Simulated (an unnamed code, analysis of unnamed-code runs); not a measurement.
## In_Mg under the (010) surface of MgH2: energy against depth

How does the energy of In_Mg change with depth under the (010) face of MgH2? Model: a cell of 96 host atoms with 1 Mg taken out and 1 In put in, a symmetric slab with vacuum.

Main program and level: unnamed code; plane-wave PAW DFT, PBE; a slab with vacuum, neutral defects.

**1. The structure**

The cell holds 96 atoms: 31 Mg, 1 In and 64 H. Cell: a = 8.958 Å, b = 10.785 Å, c = 22.000 Å, α = 90.0°, β = 90.0°, γ = 90.0°. It derives from MgH2 (space group Pbcn), repeated 2×2×1. Vacuum lies along c. Nearest the centre at fractional (0.524, 0.337, 0.668): In6 at 0.00 Å, H68 at 1.84 Å, H70 at 1.87 Å, H66 at 1.91 Å, H17 at 2.00 Å, H23 at 2.08 Å, Mg8 at 3.06 Å, H96 at 3.07 Å.

The cell's shortest repeat is 9.0 Å.

**2. The clean slab**

The slab is cut stoichiometric, symmetric and without a dipole, at the in-plane lattice of the database's bulk structure, and all its atoms relax. Miller indices refer to pymatgen's conventional standard cell, whose axes can be ordered otherwise than in the space-group symbol.

slab/input.yaml

```yaml
crystal:
  lattice:
    - [4.479072, 0.0, 0.0]
    - [0.0, 5.392622, 0.0]
    - [0.0, 0.0, 22.0]
  atoms:
    - { symbol: Mg, position: [0.5, 0.8315276, 0.3331078] }
    - { symbol: Mg, position: [1.0, 0.6684724, 0.4443693] }
    - { symbol: Mg, position: [0.5, 0.1684724, 0.4443693] }
    - { symbol: Mg, position: [1.0, 0.3315276, 0.3331078] }
    - { symbol: Mg, position: [0.5, 0.8315276, 0.5556307] }
    - { symbol: Mg, position: [1.0, 0.6684724, 0.6668922] }
    - { symbol: Mg, position: [0.5, 0.1684724, 0.6668922] }
    - { symbol: Mg, position: [1.0, 0.3315276, 0.5556307] }
    - { symbol: H, position: [0.7276925, 0.8910687, 0.4065821] }
    - { symbol: H, position: [0.2276925, 0.6089313, 0.370895] }
    - { symbol: H, position: [0.7723075, 0.6089313, 0.2953207] }
    - { symbol: H, position: [0.2723075, 0.8910687, 0.4821564] }
    - { symbol: H, position: [0.7276925, 0.1089313, 0.2953207] }
    - { symbol: H, position: [0.2276925, 0.3910687, 0.4821564] }
    - { symbol: H, position: [0.7723075, 0.3910687, 0.4065821] }
    - { symbol: H, position: [0.2723075, 0.1089313, 0.370895] }
    - { symbol: H, position: [0.7276925, 0.8910687, 0.629105] }
    - { symbol: H, position: [0.2276925, 0.6089313, 0.5934179] }
    - { symbol: H, position: [0.7723075, 0.6089313, 0.5178436] }
    - { symbol: H, position: [0.2723075, 0.8910687, 0.7046793] }
    - { symbol: H, position: [0.7276925, 0.1089313, 0.5178436] }
    - { symbol: H, position: [0.2276925, 0.3910687, 0.7046793] }
    - { symbol: H, position: [0.7723075, 0.3910687, 0.629105] }
    - { symbol: H, position: [0.2723075, 0.1089313, 0.5934179] }
basis:
  ecutwfc: 420
  xc_grid: 2
hamiltonian:
  xc: pbe
kpoints:
  mp_grid: { grid: [4, 4, 1] }
scf:
  occupations: { method: fermi_dirac, width: 0.01 }
  max_iter: 100
relax:
  f_tol: 0.01
  max_steps: 100
  random_displacement: { amplitude: 0.03, seed: 7060 }
output:
  forces: true
  eigenvalues: true
```

Command:

```bash
$ dft run input.yaml --threads 4 --pin off --max-ram 18841MiB --backend cpu --events-out ev --progress --plain --runs-dir out
```

Numbers of over 12 decimals in the logs are rounded to 6 here.

The log of the run:

```text
[... repeated set-up lines and file paths are left out, and long positions are rounded to six places ...]
The last accepted step is kept in <dir> (removed where the run ends without a failure and the disk answers)
Engine: dft, aarch64-unknown-linux-gnu
Pseudopotentials: kind: paw
Pseudopotential: Mg, paw, valence charge 10, recommended cutoff 420 eV (normal), Mg.paw
Pseudopotential: H, paw, valence charge 1, recommended cutoff 420 eV (normal), H.paw
Functional definition: PBE
  parameter kappa = 0.804
  parameter beta = 0.066725
  exchange = pbe_x(kappa = kappa, mu = beta*pi^2/3)
  correlation = pbe_c(beta = beta)
Crystal: 24 atoms, lattice volume = 531.387 Å³
Basis set: ecut = 420 eV, 10413 PW (Γ), exchange–correlation on 60×80×300 points (8 copies of the dense FFT grid, shifted against one another)
Bands: 72, of which v1, the nominal top of the filled ones, is band 48 counted from 1 (47 counted from 0)
Symmetry: 1 space group operations
k-points: 10 of 16 (time reversal used)
Non-local potential: Mg, projectors of the file, l = 0: 3, l = 1: 2, l = 2: 1
Non-local potential: H, projectors of the file, l = 0: 2, l = 1: 1
PAW form: soft (Blöchl's): semilocal exchange-correlation on the pseudo side does not see the compensation charge
PAW one-centre angular grid: Mg, 110 points (default); XC on 64 Gauss nodes
PAW one-centre angular grid: H, 110 points (default); XC on 64 Gauss nodes
Initial density: superposition of atomic densities (neutral atoms: chi_scale 0, normalization atom), corrected by the library's trained network
Initial wavefunctions: pseudopotential atomic-orbital guess
Functional: x = pbe(κ = 0.804, μ = 0.219515), c = pbe(β = 0.066725)
SCF iter   1: F=—  HF=-15646.346446 eV  |F-HF|=—  |Δ(HF+E_count)|=         —  Δρ=9.81e-4  dr2=2.34e-2  ethr=1.77e-3  ⟨swp⟩=7.8  Hψ=3335  notcnv=0  defer=65
preconditioner: auto → Resta (q_TF=auto, 2.051 Å⁻¹)  ε∞=2.0  [insulator: Δε(μ)=2.059 eV  Ē_g=8.918 eV  σ=0.010 eV  W_gap=1.00  n_scr=86 (ndim 8)  ℏωp=9.1 eV  f_vac=0.495  D(μ)=0.00/eV (n_scr^D=0)  ε∞_Penn≈2.0  vacuum switching on, ρ_ref=5.8e-3 e/Å³]
SCF iter   2: F=—  HF=-15646.343979 eV  |F-HF|=—  |Δ(HF+E_count)|=   2.47e-3  Δρ=5.01e-4  dr2=3.36e-3  ethr=2.44e-5  ⟨swp⟩=2.9  Hψ=1037  notcnv=0  defer=188
SCF iter   3: F=—  HF=-15646.344877 eV  |F-HF|=—  |Δ(HF+E_count)|=   8.98e-4  Δρ=2.33e-4  dr2=4.14e-4  ethr=3.50e-6  ⟨swp⟩=2.7  Hψ=751  notcnv=0  defer=188
SCF iter   4: F=—  HF=-15646.345329 eV  |F-HF|=—  |Δ(HF+E_count)|=   4.52e-4  Δρ=6.28e-5  dr2=3.67e-5  ethr=4.31e-7  ⟨swp⟩=2.2  Hψ=827  notcnv=0  defer=188
iter 5 did not close the SCF: its close was put off for the readings that it lacked (scf_convergence_deferred on its scf_iter line)
[...]
Internal energy: -15646.960403 eV  (E = F + TS)
E sigma→0 (E₀):  -15646.960403 eV
Fermi energy:    -0.298362 eV
--- Per-component energies (eV) ---
  E_band       = -3415.897040
  E_kinetic    = 828.030933
  E_local      = -53156.735247  (includes V_loc(G=0)·N_el)
  E_nonlocal   = 784.427297
  E_hartree    = 24424.710703
  E_xc         = -378.140601
  E_vxc        = -487.813256  (∫ρ·V_xc dr)
  E_paw        = -2346.793524  (= ΣΔE_a)
  E_vpaw       = -233.217658  (= ΣTr[D̂ρ^β])
  E_aug_tail   = -0.020166  (compensation charges beyond the density's cutoff)
  E_ewald      = 14197.560202
  E_smearing   = -0.000000  (= −TS)
  E_closure    = -0.000000  (closes the sum)
  Σ components = -15646.960403   (vs F -15646.960403, Δ=0.00e0)
--- Forces (eV/Å), atoms counted from 1 ---
  atom   1  Mg    -0.00082208     0.00421228     0.00230750
  atom   2  Mg     0.00220993     0.00073665     0.00172151
  atom   3  Mg    -0.00248212     0.00030156     0.00109380
  atom   4  Mg     0.00163774     0.00414821     0.00243624
  atom   5  Mg     0.00184756    -0.00049382    -0.00077517
  atom   6  Mg    -0.00111042    -0.00452848    -0.00110049
  atom   7  Mg     0.00155995    -0.00570310    -0.00215610
  atom   8  Mg    -0.00247343    -0.00025793    -0.00112326
[...]
atom  21  H     -0.00185740    -0.00218540    -0.00020274
  atom  22  H     -0.00237610     0.00278835     0.00039241
  atom  23  H      0.00362017     0.00489196     0.00039893
  atom  24  H      0.00214977    -0.00066059     0.00160757
  max |Σ_I F_I| component: 9.23e-6 eV/Å
--- Band table (eV; the first three rows and the last of 10) ---
  k-point 0: bands = ["-76.0890", "-76.0882", "-76.0876", "-76.0874", [... 64 left out ...] "6.1695", "6.5819", "6.5826", "6.9500"]
  k-point 1: bands = ["-76.0889", "-76.0883", "-76.0876", "-76.0874", [... 64 left out ...] "6.2525", "6.3047", "6.3099", "6.6532"]
  [... further k-points left out ...]
--- Relaxed structure (6 steps of the walk, 6 accepted, 0 SCFs on fresh bases) ---
  F+E_penalty+E_count = -15646.96040348 eV   max|allowed force component| = 5.703e-3 eV/Å
  atoms:
    - { symbol: Mg, position: [0.548440, 0.825724, 0.331735] }
    - { symbol: Mg, position: [1.010749, 0.662896, 0.443179] }
    - { symbol: Mg, position: [0.491838, 0.162924, 0.443183] }
    - { symbol: Mg, position: [0.953992, 0.325713, 0.331728] }
    - { symbol: Mg, position: [0.510780, 0.837705, 0.556424] }
    - { symbol: Mg, position: [1.048508, 0.674959, 0.667865] }
    - { symbol: Mg, position: [0.454019, 0.174980, 0.667874] }
    - { symbol: Mg, position: [0.991840, 0.337679, 0.556427] }
    - { symbol: H, position: [0.731733, 0.886871, 0.408631] }
    - { symbol: H, position: [0.207541, 0.623766, 0.363159] }
    - { symbol: H, position: [0.711931, 0.557923, 0.291985] }
    - { symbol: H, position: [0.273984, 0.889557, 0.481791] }
    - { symbol: H, position: [0.790525, 0.057913, 0.291970] }
    - { symbol: H, position: [0.228637, 0.389607, 0.481803] }
    - { symbol: H, position: [0.770761, 0.386970, 0.408622] }
    - { symbol: H, position: [0.295051, 0.123879, 0.363155] }
[...]
- { symbol: H, position: [0.728635, 0.111002, 0.517803] }
    - { symbol: H, position: [0.290514, 0.442725, 0.707634] }
    - { symbol: H, position: [0.795095, 0.376646, 0.636459] }
    - { symbol: H, position: [0.270787, 0.113647, 0.590986] }
[key lines of the parts left out:]
SCF converged after 5 iterations
Free energy (F): -15646.960403 eV
```

The job ended after 59 s (4 threads of Arm Neoverse V1, shared host; peak memory 1.1 GiB; 3.8 min of CPU time).

The steps of the relaxation:

| step | energy less that of the first step (eV) | largest force component (eV/Å) |
| --- | --- | --- |
| 1 | 0.0000 | 0.9707 |
| 2 | -0.4858 | 0.2792 |
| 3 | -0.5762 | 0.1709 |
| 4 | -0.6127 | 0.0326 |
| 5 | -0.6149 | 0.0091 |
| 6 | -0.6151 | 0.0057 |

The atoms that moved most (Å, from the sites as typed, ahead of the random displacement, the mean shift of all atoms taken out):

| atom | dx | dy | dz | length |
| --- | --- | --- | --- | --- |
| H20 | -0.276 | 0.277 | 0.069 | 0.397 |
| H11 | -0.276 | -0.277 | -0.069 | 0.397 |
| H22 | 0.276 | 0.277 | 0.069 | 0.397 |
| H13 | 0.276 | -0.277 | -0.069 | 0.397 |
| Mg4 | -0.212 | -0.033 | -0.026 | 0.216 |
| Mg7 | -0.212 | 0.033 | 0.026 | 0.216 |
| Mg6 | 0.212 | 0.033 | 0.026 | 0.216 |
| Mg1 | 0.211 | -0.033 | -0.026 | 0.215 |

Final coordinates:

```
Mg H
1.0
     4.47907    0.00000    0.00000
     0.00000    5.39262    0.00000
     0.00000    0.00000   22.00000
Mg H
8 16
Direct
  0.54844 0.82572 0.33174
  0.01075 0.66290 0.44318
  0.49184 0.16292 0.44318
  0.95399 0.32571 0.33173
  0.51078 0.83771 0.55642
  0.04851 0.67496 0.66786
  0.45402 0.17498 0.66787
  0.99184 0.33768 0.55643
  0.73173 0.88687 0.40863
  0.20754 0.62377 0.36316
  0.71193 0.55792 0.29198
  0.27398 0.88956 0.48179
  0.79053 0.05791 0.29197
  0.22864 0.38961 0.48180
  0.77076 0.38697 0.40862
  0.29505 0.12388 0.36315
  0.70764 0.87681 0.63644
  0.23176 0.61373 0.59098
  0.77394 0.61102 0.51782
  0.21195 0.94276 0.70763
  0.72864 0.11100 0.51780
  0.29051 0.44273 0.70763
  0.79509 0.37665 0.63646
  0.27079 0.11365 0.59099
```

With the common shift taken out, atoms move by up to 0.40 Å from the bulk-cut sites, and by up to 0.17 Å along the normal.

On a dense mesh the slab's energy differs by under 1 meV an atom, so the sampling is kept; the layers are compared at one sampling, where most of this error should cancel, which was not tested.

**3. Does the supercell reconstruct?**

The clean supercell is relaxed from displaced atoms, since a reconstruction that only the larger cell allows would otherwise be counted to the defect.

pristine.relax/input.yaml

```yaml
crystal:
  lattice:
    - [8.958144, 0.0, 0.0]
    - [0.0, 10.785244, 0.0]
    - [0.0, 0.0, 22.0]
  atoms:
    - { symbol: Mg, position: [0.2742198, 0.41286188, 0.33173534] }
    - { symbol: Mg, position: [0.50537464, 0.33144803, 0.44317867] }
    - { symbol: Mg, position: [0.24591889, 0.08146193, 0.44318299] }
    - { symbol: Mg, position: [0.47699623, 0.16285626, 0.33172848] }
[... 86 atom lines left out ...]
    - { symbol: H, position: [0.88697188, 0.80551154, 0.517815] }
    - { symbol: H, position: [0.60597457, 0.97138201, 0.70762614] }
    - { symbol: H, position: [0.86431756, 0.5555009, 0.51780335] }
    - { symbol: H, position: [0.64525692, 0.72136274, 0.70763354] }
    - { symbol: H, position: [0.89754739, 0.68832297, 0.63645913] }
    - { symbol: H, position: [0.63539337, 0.55682362, 0.5909855] }
basis:
  ecutwfc: 420
  xc_grid: 2
hamiltonian:
  xc: pbe
kpoints:
  mp_grid: { grid: [2, 2, 1] }
scf:
  occupations: { method: fermi_dirac, width: 0.01 }
  max_iter: 80
output:
  forces: true
relax:
  f_tol: 0.015
  max_steps: 80
  random_displacement: { amplitude: 0.05, seed: 7069 }
```

The log of the run:

```text
[...]
Crystal: 96 atoms, lattice volume = 2125.547 Å³
Basis set: ecut = 420 eV, 41501 PW (Γ), exchange–correlation on 120×150×300 points (8 copies of the dense FFT grid, shifted against one another)
Bands: 288, of which v1, the nominal top of the filled ones, is band 192 counted from 1 (191 counted from 0)
Symmetry: 1 space group operations
k-points: 4
[...]
SCF iter   1: F=—  HF=-62587.255510 eV  |F-HF|=—  |Δ(HF+E_count)|=         —  Δρ=8.20e-4  dr2=3.59e-2  ethr=1.77e-3  ⟨swp⟩=7.8  Hψ=5229  notcnv=0  defer=195
[...]
SCF iter   6: F=-62587.263114 eV  HF=-62587.263114 eV  |F-HF|=3.71e-7  |Δ(HF+E_count)|=   4.23e-6  Δρ=2.16e-6  dr2=1.27e-7  ethr=5.54e-10  ⟨swp⟩=2.0  Hψ=2972  notcnv=0
SCF 1 converged in 6 iterations: F = -62587.263114 eV  dr2 = 1.27e-7
[...]
- { symbol: Mg, position: [0.227134, 0.087284, 0.667840] }
    - { symbol: Mg, position: [0.495824, 0.168695, 0.556392] }
    - { symbol: H, position: [0.365751, 0.443618, 0.408658] }
    - { symbol: H, position: [0.103683, 0.311966, 0.363253] }
    - { symbol: H, position: [0.355640, 0.279098, 0.292005] }
    - { symbol: H, position: [0.136859, 0.445011, 0.481833] }
    - { symbol: H, position: [0.395367, 0.029197, 0.291969] }
    - { symbol: H, position: [0.114264, 0.194931, 0.481811] }
    - { symbol: H, position: [0.385359, 0.193681, 0.408623] }
    - { symbol: H, position: [0.147699, 0.061999, 0.363142] }
[...]
- { symbol: Mg, position: [0.755307, 0.918670, 0.556407] }
    - { symbol: Mg, position: [1.024208, 0.837323, 0.667879] }
    - { symbol: Mg, position: [0.727042, 0.587276, 0.667794] }
    - { symbol: Mg, position: [0.995827, 0.668710, 0.556409] }
[...]
- { symbol: H, position: [0.864121, 0.555474, 0.517778] }
    - { symbol: H, position: [0.644921, 0.721045, 0.707572] }
    - { symbol: H, position: [0.897525, 0.688445, 0.636460] }
    - { symbol: H, position: [0.635176, 0.556654, 0.590996] }
[key lines of the parts left out:]
SCF converged after 5 iterations
Free energy (F): -62587.841710 eV
Fermi energy:    -0.298140 eV
```

Elapsed: 2.3 min, on 4 threads; peak memory 8.6 GiB.

Atoms end at most 0.01 Å from the small cell's positions, so the small cell's structure is at least a local minimum.

[end of part 1 of 3]

[Logs are printed without paths, hosts, clocks, repeated set-up lines and the standing remarks that a program may print on its own settings, such as how far it seeks lower states.]

[Hosts, paths, dates, database ids (printed as entryN), source tags and the programs' standing remarks are cut or masked in the printed files.]

[Maps of the electrostatic potential energy from the unnamed code leave out the sawtooth potential of an applied field or a dipole correction, so their vacuum need not be flat.]
